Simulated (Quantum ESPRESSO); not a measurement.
# TePb (Fm-3m): phonons by level of theory, part 2 of 4

Wanted: the same phonon run on TePb (Fm-3m) at several levels.

Quantum ESPRESSO 7.5; DFT LDA, scalar-relativistic, plane waves, GBRV ultrasoft pseudopotentials.

So far. Step 2 (A first look): A gap of 0.62 eV opens on this mesh, so the crystal is taken as an insulator; the start stands at -1.8 GPa. Step 4 (Ground state): The cell stands at 0.02 GPa, close enough for phonons.

**5. Linear response at Γ**

At q = 0 one unit cell holds all displacements; symmetry groups them into irreducible representations that are solved one by one. The response to a field gives ε∞ and the Born charges, which polar modes need.

ph.in reads:

```
phonons
&inputph
   prefix = 'x'
   outdir = './tmp'
   fildyn = 'g.dyn'
   tr2_ph = 1.0d-18
   epsil = .true.
/
0.000000000000 0.000000000000 0.000000000000
```

Started as:

```console
$ OMP_NUM_THREADS=1 mpirun -n 4 ph.x -nk 4 -in ph.in > ph.out
```

The log of the run:

```text
[banners, grids, parts of the stress and lines that vanish by symmetry left out]
[banner, memory and clock lines left out]
Program PHONON v.7.5

     ./tmp/x.save/

     IMPORTANT: XC functional enforced from input :
     Exchange-correlation= PZ
                           (   1   1   0   0   0   0   0)
     Any further DFT definition will be discarded
     Please, verify this is what you really want

     G-vector sticks info

     Check: negative core charge=   -0.000002

     negative rho (up, down):  1.605E-02 0.000E+00
     Reading collected, re-writing distributed wavefunctions in ./tmp/

     Number and degeneracy of irreps per q-point
       N         xq(1)         xq(2)         xq(3)   N irreps
       1   0.000000000   0.000000000   0.000000000       2
        3   3

     Calculation of q =    0.0000000   0.0000000   0.0000000

     phonons

     bravais-lattice index     =            0
     lattice parameter (alat)  =       8.5170  a.u.
     unit-cell volume          =     436.8656 (a.u.)^3
     number of atoms/cell      =            2
     number of atomic types    =            2
     kinetic-energy cut-off    =      40.0000  Ry
     charge density cut-off    =     240.0000  Ry
     convergence threshold     =      1.0E-18
     beta                      =       0.7000
     number of iterations used =            4
     Exchange-correlation= PZ
                           (   1   1   0   0   0   0   0)

     celldm(1)=    8.51702  celldm(2)=    0.00000  celldm(3)=    0.00000
     celldm(4)=    0.00000  celldm(5)=    0.00000  celldm(6)=    0.00000

     crystal axes: (cart. coord. in units of alat)
               a(1) = (  0.0000  0.7071  0.7071 )
               a(2) = (  0.7071  0.0000  0.7071 )
               a(3) = (  0.7071  0.7071  0.0000 )

     reciprocal axes: (cart. coord. in units 2 pi/alat)
               b(1) = ( -0.7071  0.7071  0.7071 )
               b(2) = (  0.7071 -0.7071  0.7071 )
               b(3) = (  0.7071  0.7071 -0.7071 )

     Atoms inside the unit cell:

     Cartesian axes

     site n.  atom      mass           positions (alat units)
        1  Te    127.6000   tau(    1) = (    0.70711    0.70711    0.70711  )
        2  Pb    207.2000   tau(    2) = (    0.00000    0.00000    0.00000  )

     Computing dynamical matrix for
                    q = (   0.0000000   0.0000000   0.0000000 )

     49 Sym.Ops. (with q -> -q+G )

     G cutoff =  440.9879  (  27317 G-vectors)     FFT grid: ( 45, 45, 45)
     G cutoff =  293.9920  (  15009 G-vectors)  smooth grid: ( 36, 36, 36)
     number of k points=    16
                       cart. coord. in units 2pi/alat
        k(    1) = (   0.0000000   0.0000000   0.0000000), wk =   0.0092593
        k(    2) = (   0.1178511   0.1178511  -0.1178511), wk =   0.0740741
        k(    3) = (   0.2357023   0.2357023  -0.2357023), wk =   0.0740741
        [... further k-points left out ...]

     PseudoPot. # 1 for Te read from file:
     ./pseudo/Te.upf
     Pseudo is Ultrasoft + core correction, Zval =  6.0
     Using radial grid of  891 points,  5 beta functions with:
                l(1) =   0
                l(2) =   0
                l(3) =   1
                l(4) =   1
                l(5) =   2
     Q(r) pseudized with  6 coefficients,  rinner =    1.800   1.800   1.800
                                                       1.800   1.800

     PseudoPot. # 2 for Pb read from file:
     ./pseudo/Pb.upf
     Pseudo is Ultrasoft + core correction, Zval = 14.0
     Using radial grid of  899 points,  6 beta functions with:
                l(1) =   0
                l(2) =   0
                l(3) =   1
                l(4) =   1
                l(5) =   2
                l(6) =   2
     Q(r) pseudized with  6 coefficients,  rinner =    1.000   1.000   1.000
                                                       1.000   1.000

     Mode symmetry, O_h (m-3m)  point group:

     Electric field:
     Dielectric constant
     Born effective charges as d Force / d E

     Atomic displacements:
     There are    2 irreducible representations

     Representation     1      3 modes -  To be done

     Representation     2      3 modes -  To be done

     Alpha used in Ewald sum =   2.3000

     negative rho (up, down):  1.605E-02 0.000E+00

     Electric Fields Calculation

      iter #   1   av.it.:   7.7
      thresh= 1.000E-02 alpha_mix =  0.700 |ddv_scf|^2 =  3.543E-07

      iter #   2   av.it.:  15.3
      thresh= 5.952E-05 alpha_mix =  0.700 |ddv_scf|^2 =  5.794E-08

      iter #   3   av.it.:  15.2
      thresh= 2.407E-05 alpha_mix =  0.700 |ddv_scf|^2 =  2.911E-09

      iter #   4   av.it.:  15.1
      thresh= 5.395E-06 alpha_mix =  0.700 |ddv_scf|^2 =  7.581E-11

      iter #   5   av.it.:  15.2
      thresh= 8.707E-07 alpha_mix =  0.700 |ddv_scf|^2 =  6.144E-13

      iter #   6   av.it.:  14.8
      thresh= 7.838E-08 alpha_mix =  0.700 |ddv_scf|^2 =  1.440E-15

      iter #   7   av.it.:  15.8
      thresh= 3.794E-09 alpha_mix =  0.700 |ddv_scf|^2 =  5.091E-17

      iter #   8   av.it.:  15.8
      thresh= 7.135E-10 alpha_mix =  0.700 |ddv_scf|^2 =  2.625E-19

     End of electric fields calculation

          Dielectric constant in cartesian axis

          (      39.406318640       0.000000000       0.000000000 )
          (       0.000000000      39.406318640       0.000000000 )
          (       0.000000000      -0.000000000      39.406318640 )

          Effective charges (d Force / dE) in cartesian axis without acoustic sum rule applied (asr)

           atom    1  Te    Mean Z*:       -5.72970
      Ex  (       -5.72970        0.00000        0.00000 )
      Ey  (        0.00000       -5.72970        0.00000 )
      Ez  (        0.00000        0.00000       -5.72970 )
           atom    2  Pb    Mean Z*:        5.66095
      Ex  (        5.66095        0.00000       -0.00000 )
      Ey  (       -0.00000        5.66095        0.00000 )
      Ez  (       -0.00000        0.00000        5.66095 )

          Effective charges Sum: Mean:       -0.06876
             -0.06876        0.00000        0.00000
              0.00000       -0.06876        0.00000
              0.00000        0.00000       -0.06876

          Effective charges (d Force / dE) in cartesian axis with asr applied:
           atom    1  Te    Mean Z*:       -5.69532
      E*x (       -5.69532        0.00000        0.00000 )
      E*y (        0.00000       -5.69532        0.00000 )
      E*z (        0.00000        0.00000       -5.69532 )
           atom    2  Pb    Mean Z*:        5.69532
      E*x (        5.69532       -0.00000       -0.00000 )
      E*y (       -0.00000        5.69532       -0.00000 )
      E*z (       -0.00000       -0.00000        5.69532 )

     Representation #   1 modes #   1   2   3

     Self-consistent Calculation

      iter #   1   av.it.:   8.1
      thresh= 1.000E-02 alpha_mix =  0.700 |ddv_scf|^2 =  1.587E-06

      iter #   2   av.it.:  16.0
      thresh= 1.260E-04 alpha_mix =  0.700 |ddv_scf|^2 =  6.197E-07

      iter #   3   av.it.:  15.3
      thresh= 7.872E-05 alpha_mix =  0.700 |ddv_scf|^2 =  3.992E-10

      iter #   4   av.it.:  16.4
      thresh= 1.998E-06 alpha_mix =  0.700 |ddv_scf|^2 =  2.067E-11

      iter #   5   av.it.:  16.5
      thresh= 4.547E-07 alpha_mix =  0.700 |ddv_scf|^2 =  7.848E-13

      iter #   6   av.it.:  15.8
      thresh= 8.859E-08 alpha_mix =  0.700 |ddv_scf|^2 =  1.369E-15

[...]
End of self-consistent calculation

     Convergence has been achieved

     Representation #   2 modes #   4   5   6

     Self-consistent Calculation

[...]
iter #   2   av.it.:  15.5
      thresh= 1.715E-05 alpha_mix =  0.700 |ddv_scf|^2 =  5.030E-09

      iter #   3   av.it.:  16.1
      thresh= 7.092E-06 alpha_mix =  0.700 |ddv_scf|^2 =  2.653E-10

      iter #   4   av.it.:  16.3
      thresh= 1.629E-06 alpha_mix =  0.700 |ddv_scf|^2 =  8.773E-12

      iter #   5   av.it.:  16.4
      thresh= 2.962E-07 alpha_mix =  0.700 |ddv_scf|^2 =  3.941E-14

      iter #   6   av.it.:  15.9
      thresh= 1.985E-08 alpha_mix =  0.700 |ddv_scf|^2 =  6.783E-16

      iter #   7   av.it.:  16.2
      thresh= 2.604E-09 alpha_mix =  0.700 |ddv_scf|^2 =  9.003E-18

      iter #   8   av.it.:  16.6
      thresh= 3.001E-10 alpha_mix =  0.700 |ddv_scf|^2 =  8.379E-20

     End of self-consistent calculation

     Convergence has been achieved

     Number of q in the star =    1
     List of q in the star:
          1   0.000000000   0.000000000   0.000000000

          Dielectric constant in cartesian axis

          (      39.406318640       0.000000000       0.000000000 )
          (       0.000000000      39.406318640       0.000000000 )
          (       0.000000000      -0.000000000      39.406318640 )

          Effective charges (d Force / dE) in cartesian axis without acoustic sum rule applied (asr)

           atom    1  Te    Mean Z*:       -5.72970
      Ex  (       -5.72970        0.00000        0.00000 )
      Ey  (        0.00000       -5.72970        0.00000 )
      Ez  (        0.00000        0.00000       -5.72970 )
           atom    2  Pb    Mean Z*:        5.66095
      Ex  (        5.66095        0.00000       -0.00000 )
      Ey  (       -0.00000        5.66095        0.00000 )
      Ez  (       -0.00000        0.00000        5.66095 )

          Effective charges Sum: Mean:       -0.06876
             -0.06876        0.00000        0.00000
              0.00000       -0.06876        0.00000
              0.00000        0.00000       -0.06876

          Effective charges (d Force / dE) in cartesian axis with asr applied:
           atom    1  Te    Mean Z*:       -5.69532
      E*x (       -5.69532        0.00000        0.00000 )
      E*y (        0.00000       -5.69532        0.00000 )
      E*z (        0.00000        0.00000       -5.69532 )
           atom    2  Pb    Mean Z*:        5.69532
      E*x (        5.69532       -0.00000       -0.00000 )
      E*y (       -0.00000        5.69532       -0.00000 )
      E*z (       -0.00000       -0.00000        5.69532 )

     Diagonalizing the dynamical matrix

     q = (    0.000000000   0.000000000   0.000000000 )

 **************************************************************************
     freq (    1) =      -0.141220 [THz] =      -4.710577 [cm-1]
     freq (    2) =      -0.141220 [THz] =      -4.710577 [cm-1]
     freq (    3) =      -0.141220 [THz] =      -4.710577 [cm-1]
     freq (    4) =       0.987956 [THz] =      32.954674 [cm-1]
     freq (    5) =       0.987956 [THz] =      32.954674 [cm-1]
     freq (    6) =       0.987956 [THz] =      32.954674 [cm-1]
 **************************************************************************

     Mode symmetry, O_h (m-3m)  point group:

     freq (   1-   3) =         -4.7  [cm-1]   --> T_1u G_15  G_4- I
     freq (   4-   6) =         33.0  [cm-1]   --> T_1u G_15  G_4- I
```

Wall time 2.5 min (4 MPI ranks of Intel Xeon at 2.50GHz (Skylake/Cascade Lake), shared host); 9.8 min of CPU time.

Numbers from this step:

```
miss of the charge sum rule                                       : 0.06875 e
largest acoustic frequency at the zone centre before the sum rule : -4.71 cm⁻¹
highest optical zone-centre mode (no LO-TO term)                  : 32.95 cm⁻¹
lowest optical zone-centre mode                                   : 32.95 cm⁻¹
mean high-frequency dielectric constant                           : 39.41
largest Born charge in size (third of the trace)                  : 5.730 e
```

Born charge (rows field, columns displacement), before the sum rule (e), principal values of the symmetric part by kind of site:

| atom | atoms with these values | low | middle | high | mean |
| --- | --- | --- | --- | --- | --- |
| Te1 | 1 | -5.73 | -5.73 | -5.73 | -5.73 |
| Pb2 | 1 | 5.66 | 5.66 | 5.66 | 5.66 |

In full for Te1:

```
-5.73  0.00  0.00
 0.00 -5.73  0.00
 0.00  0.00 -5.73
```

High-frequency dielectric tensor:

```
39.41  0.00  0.00
 0.00 39.41  0.00
 0.00  0.00 39.41
```

The acoustic modes at Γ come out as far as 4.7 cm⁻¹ from zero, where they should vanish, a small numerical error; the Born charges miss their sum rule by 0.069 e, too much: mesh or cutoff is short for the field response.

**6. Zone-centre analysis**

A rigid shift of the crystal must cost nothing, but grids and finite bases break this; the acoustic sum rule is imposed before the matrix is diagonalised again. With Born charges the intensities follow, and the static dielectric tensor.

dynmat.in reads:

```
&input
   fildyn = 'g.dyn'
   asr = 'simple'
   fileig = 'dynmat.eig'
   lperm = .true.
/
```

Started as:

```console
$ dynmat.x -in dynmat.in > dynmat.out
```

The log of the run:

```text
[banner, memory and clock lines left out]
Program DYNMAT v.7.5

     Reading Dynamical Matrix from file g.dyn
     ...Force constants read
     ...epsilon and Z* read
     A direction for q was not specified:TO-LO splitting will be absent

     Polarizability (A^3 units)
     multiply by 0.072453 for Clausius-Mossotti correction
       197.853636    0.000000    0.000000
         0.000000  197.853636   -0.000000
         0.000000    0.000000  197.853636

     IR activities are in (D/A)^2/amu units

# mode   [cm-1]    [THz]      IR
    1     -0.00   -0.0000    0.0000
    2      0.00    0.0000    0.0000
    3      0.00    0.0000    0.0000
    4     33.27    0.9975    9.4766
    5     33.27    0.9975    9.4766
    6     33.27    0.9975    9.4766

Electronic dielectric permittivity tensor (relative, adimensional)
        39.406319    0.000000    0.000000
         0.000000   39.406319   -0.000000
         0.000000    0.000000   39.406319

 ... with zone-center polar mode contributions
       321.433865   -0.000000   -0.000000
        -0.000000  321.433865    0.000000
        -0.000000    0.000000  321.433865
```

The job ended after 0.74 s (1 thread).

This step gave:

```yaml
highest_optical_zone_centre_mode_no_lo_to_term: 33.27 cm⁻¹
lowest_optical_zone_centre_mode: 33.27 cm⁻¹
mean_static_dielectric_constant: 321.4
```

Unit eigenvectors of the mass-weighted matrix after the sum rule; no LO-TO term. Modes at Γ, with each element's share of the kinetic energy:

| mode | frequency (cm⁻¹) | symmetry | Te % | Pb % |
| --- | --- | --- | --- | --- |
| 1 | 0.0 | acoustic | 38 | 62 |
| 2 | 0.0 | acoustic | 38 | 62 |
| 3 | 0.0 | acoustic | 38 | 62 |
| 4 | 33.3 | T1u | 62 | 38 |
| 5 | 33.3 | T1u | 62 | 38 |
| 6 | 33.3 | T1u | 62 | 38 |

Displacements in mode 4 (33.3 cm⁻¹), the largest set to 1:
```
Te1  0.00  0.00  1.00
Pb2  0.00  0.00 -0.62
```

Degenerate modes summed, no LO-TO term. Infrared lines, with heights relative to the strongest:

| position (cm⁻¹) | lines merged | label | IR intensity, relative |
| --- | --- | --- | --- |
| 33 | 3 | T1u | 100 |

Static dielectric tensor (ions relaxed, fixed cell):

```
321.4   0.0   0.0
  0.0 321.4   0.0
  0.0   0.0 321.4
```

The rule also moves an optical mode by 0.3 cm⁻¹.

**7. The LO-TO splitting (1 0 0)**

A longitudinal polar mode sets up a macroscopic field that stiffens it; the term hangs on the direction from which q goes to zero.

dynmat.in reads:

```
&input
   fildyn = 'g.dyn'
   asr = 'simple'
   fileig = 'dynmat.eig'
   q(1) = 1.0
   q(2) = 0.0
   q(3) = 0.0
/
```

Started as:

```console
$ dynmat.x -in dynmat.in > dynmat.out
```

The log of the run:

```text
[banner, memory and clock lines left out]
Program DYNMAT v.7.5

     Reading Dynamical Matrix from file g.dyn
     ...Force constants read
     ...epsilon and Z* read

     Polarizability (A^3 units)
     multiply by 0.072453 for Clausius-Mossotti correction
       197.853636    0.000000    0.000000
         0.000000  197.853636   -0.000000
         0.000000    0.000000  197.853636

     IR activities are in (D/A)^2/amu units

# mode   [cm-1]    [THz]      IR
    1     -0.00   -0.0000    0.0000
    2      0.00    0.0000    0.0000
    3      0.00    0.0000    0.0000
    4     33.27    0.9975    9.4766
    5     33.27    0.9975    9.4766
    6     95.03    2.8488    9.4766
```

It took 0.73 s on 1 thread.

Read from the output:

```
highest mode moved by the LO-TO term : 95.03 cm⁻¹
```

Zone-centre frequencies as printed; negative means imaginary. Modes:

| mode | frequency (cm⁻¹) |
| --- | --- |
| 1 | 0 |
| 2 | 0 |
| 3 | 0 |
| 4 | 33.27 |
| 5 | 33.27 |
| 6 | 95.03 |

The field moves one mode, from 33 to 95 cm⁻¹; the others stay.

**8. Relaxation, PBE, GBRV ultrasoft**

Each level has its own equilibrium cell, and frequencies belong to that cell.

The potential files change with the level, under the same file names as before.

This step: DFT PBE, scalar-relativistic, plane waves, GBRV ultrasoft pseudopotentials (Quantum ESPRESSO 7.5).

relax.in reads:

```
&control
   calculation = 'vc-relax'
   prefix = 'x'
   outdir = './tmp'
   pseudo_dir = './pseudo'
   tprnfor = .true.
   tstress = .true.
   forc_conv_thr = 2.0d-05
   etot_conv_thr = 1.0d-07
   nstep = 40
/
&system
   ibrav = 0
   nat = 2
   ntyp = 2
   ecutwfc = 48
   ecutrho = 288.0
   occupations = 'fixed'
   nbnd = 12
/
&electrons
   conv_thr = 1.0d-11
   mixing_beta = 0.7
   electron_maxstep = 100
/
&ions
/
&cell
   press_conv_thr = 0.2
/
ATOMIC_SPECIES
 Te    127.6000  Te.upf
 Pb    207.2000  Pb.upf
CELL_PARAMETERS angstrom
     0.000000000    3.186938928    3.186938928
     3.186938928    0.000000000    3.186938928
     3.186938928    3.186938928    0.000000000
ATOMIC_POSITIONS crystal
 Te     0.500000000   0.500000000   0.500000000
 Pb     0.000000000   0.000000000   0.000000000
K_POINTS automatic
 6 6 6 0 0 0
```

Started as:

```console
$ OMP_NUM_THREADS=1 mpirun -n 4 pw.x -nk 4 -in relax.in > relax.out
```

The log of the run:

```text
[banners, grids, parts of the stress and lines that vanish by symmetry left out]
[banner, memory and clock lines left out]
Program PWSCF v.7.5

[...]
kinetic-energy cutoff     =      48.0000  Ry
     charge density cutoff     =     288.0000  Ry
     scf convergence threshold =      1.0E-11
[...]
energy convergence thresh.=      1.0E-07
     force convergence thresh. =      2.0E-05
     press convergence thresh. =      2.0E-01
     Exchange-correlation= SLA  PW   PBE  PBE
                           (   1   4   3   4   0   0   0)
[...]
48 Sym. Ops., with inversion, found
[...]
number of k points=    16
[...]
c_bands:  2 eigenvalues not converged
     c_bands:  5 eigenvalues not converged
     c_bands:  3 eigenvalues not converged
[...]
c_bands:  1 eigenvalues not converged
[...]
End of self-consistent calculation
[...]
kinetic-energy cutoff     =      48.0000  Ry
     charge density cutoff     =     288.0000  Ry
     scf convergence threshold =      1.0E-13
[...]
press convergence thresh. =      2.0E-01
     Exchange-correlation= SLA  PW   PBE  PBE
                           (   1   4   3   4   0   0   0)
[...]
48 Sym. Ops., with inversion, found
[...]
number of k points=    16
[...]
End of self-consistent calculation
[...]
highest occupied, lowest unoccupied level (ev):     6.8132    7.6139
!    total energy              =    -190.71678956 Ry
[...]
convergence has been achieved in  19 iterations
[...]
atom    1 type  1   force =    -0.00000000   -0.00000000    0.00000000
     atom    2 type  2   force =     0.00000000    0.00000000   -0.00000000
     Total force =     0.000000     Total SCF correction =     0.000000
[...]
total   stress  (Ry/bohr**3)                   (kbar)     P=        0.04
[...]
XML data file, charge density, pseudopotentials, collected wavefunctions
```

Wall time 91 s (4 MPI ranks); 5.9 min of CPU time.

The steps of the relaxation:

| step | energy less that of the first step (eV) | largest force (eV/Å) | pressure (GPa) | volume (Å³) |
| --- | --- | --- | --- | --- |
| 1 | 0.0000 | 0.0000 | 4.12 | 64.74 |
| 2 | -0.0303 | 0.0000 | 2.98 | 66.11 |
| 3 | -0.0532 | 0.0000 | 1.84 | 67.64 |
| 4 | -0.0689 | 0.0000 | 0.35 | 69.98 |
| 5 | -0.0696 | 0.0000 | 0.03 | 70.55 |
| 6 | -0.0696 | 0.0000 | 0.00 | 70.60 |
| 7 | -0.0696 | 0.0000 | 0.00 | 70.60 |
| 8 | -0.0710 | 0.0000 | 0.00 | 70.60 |

| conventional cell, symmetrised | before | after | change |
| --- | --- | --- | --- |
| a (Å) | 6.374 | 6.561 | +2.9 % |
| b (Å) | 6.374 | 6.561 | +2.9 % |
| c (Å) | 6.374 | 6.561 | +2.9 % |
| volume (Å³/atom) | 32.37 | 35.30 | +9.1 % |

The relaxed structure:

```
Te Pb
1.0
     0.00000    3.28038    3.28038
     3.28038    0.00000    3.28038
     3.28038    3.28038    0.00000
Te Pb
1 1
Direct
  0.50000 0.50000 0.50000
  0.00000 0.00000 0.00000
```

This step gave:

- volume per atom: 35.30 Å³
- pressure: 0.004 GPa
- gap on the k-mesh: 0.8007 eV

The volume changes by +9.1 % from the cell with which this run began.

(Part 2 of 4 ends here.)

[Host names and launcher messages were left out of these logs when they were recorded.]

[Logs are printed without paths, hosts, clocks, repeated set-up lines and the standing remarks that a program may print on its own settings, such as how far it seeks lower states.]

[Hosts, paths, dates, database ids (printed as entryN), source tags and the programs' standing remarks are cut or masked in the printed files.]
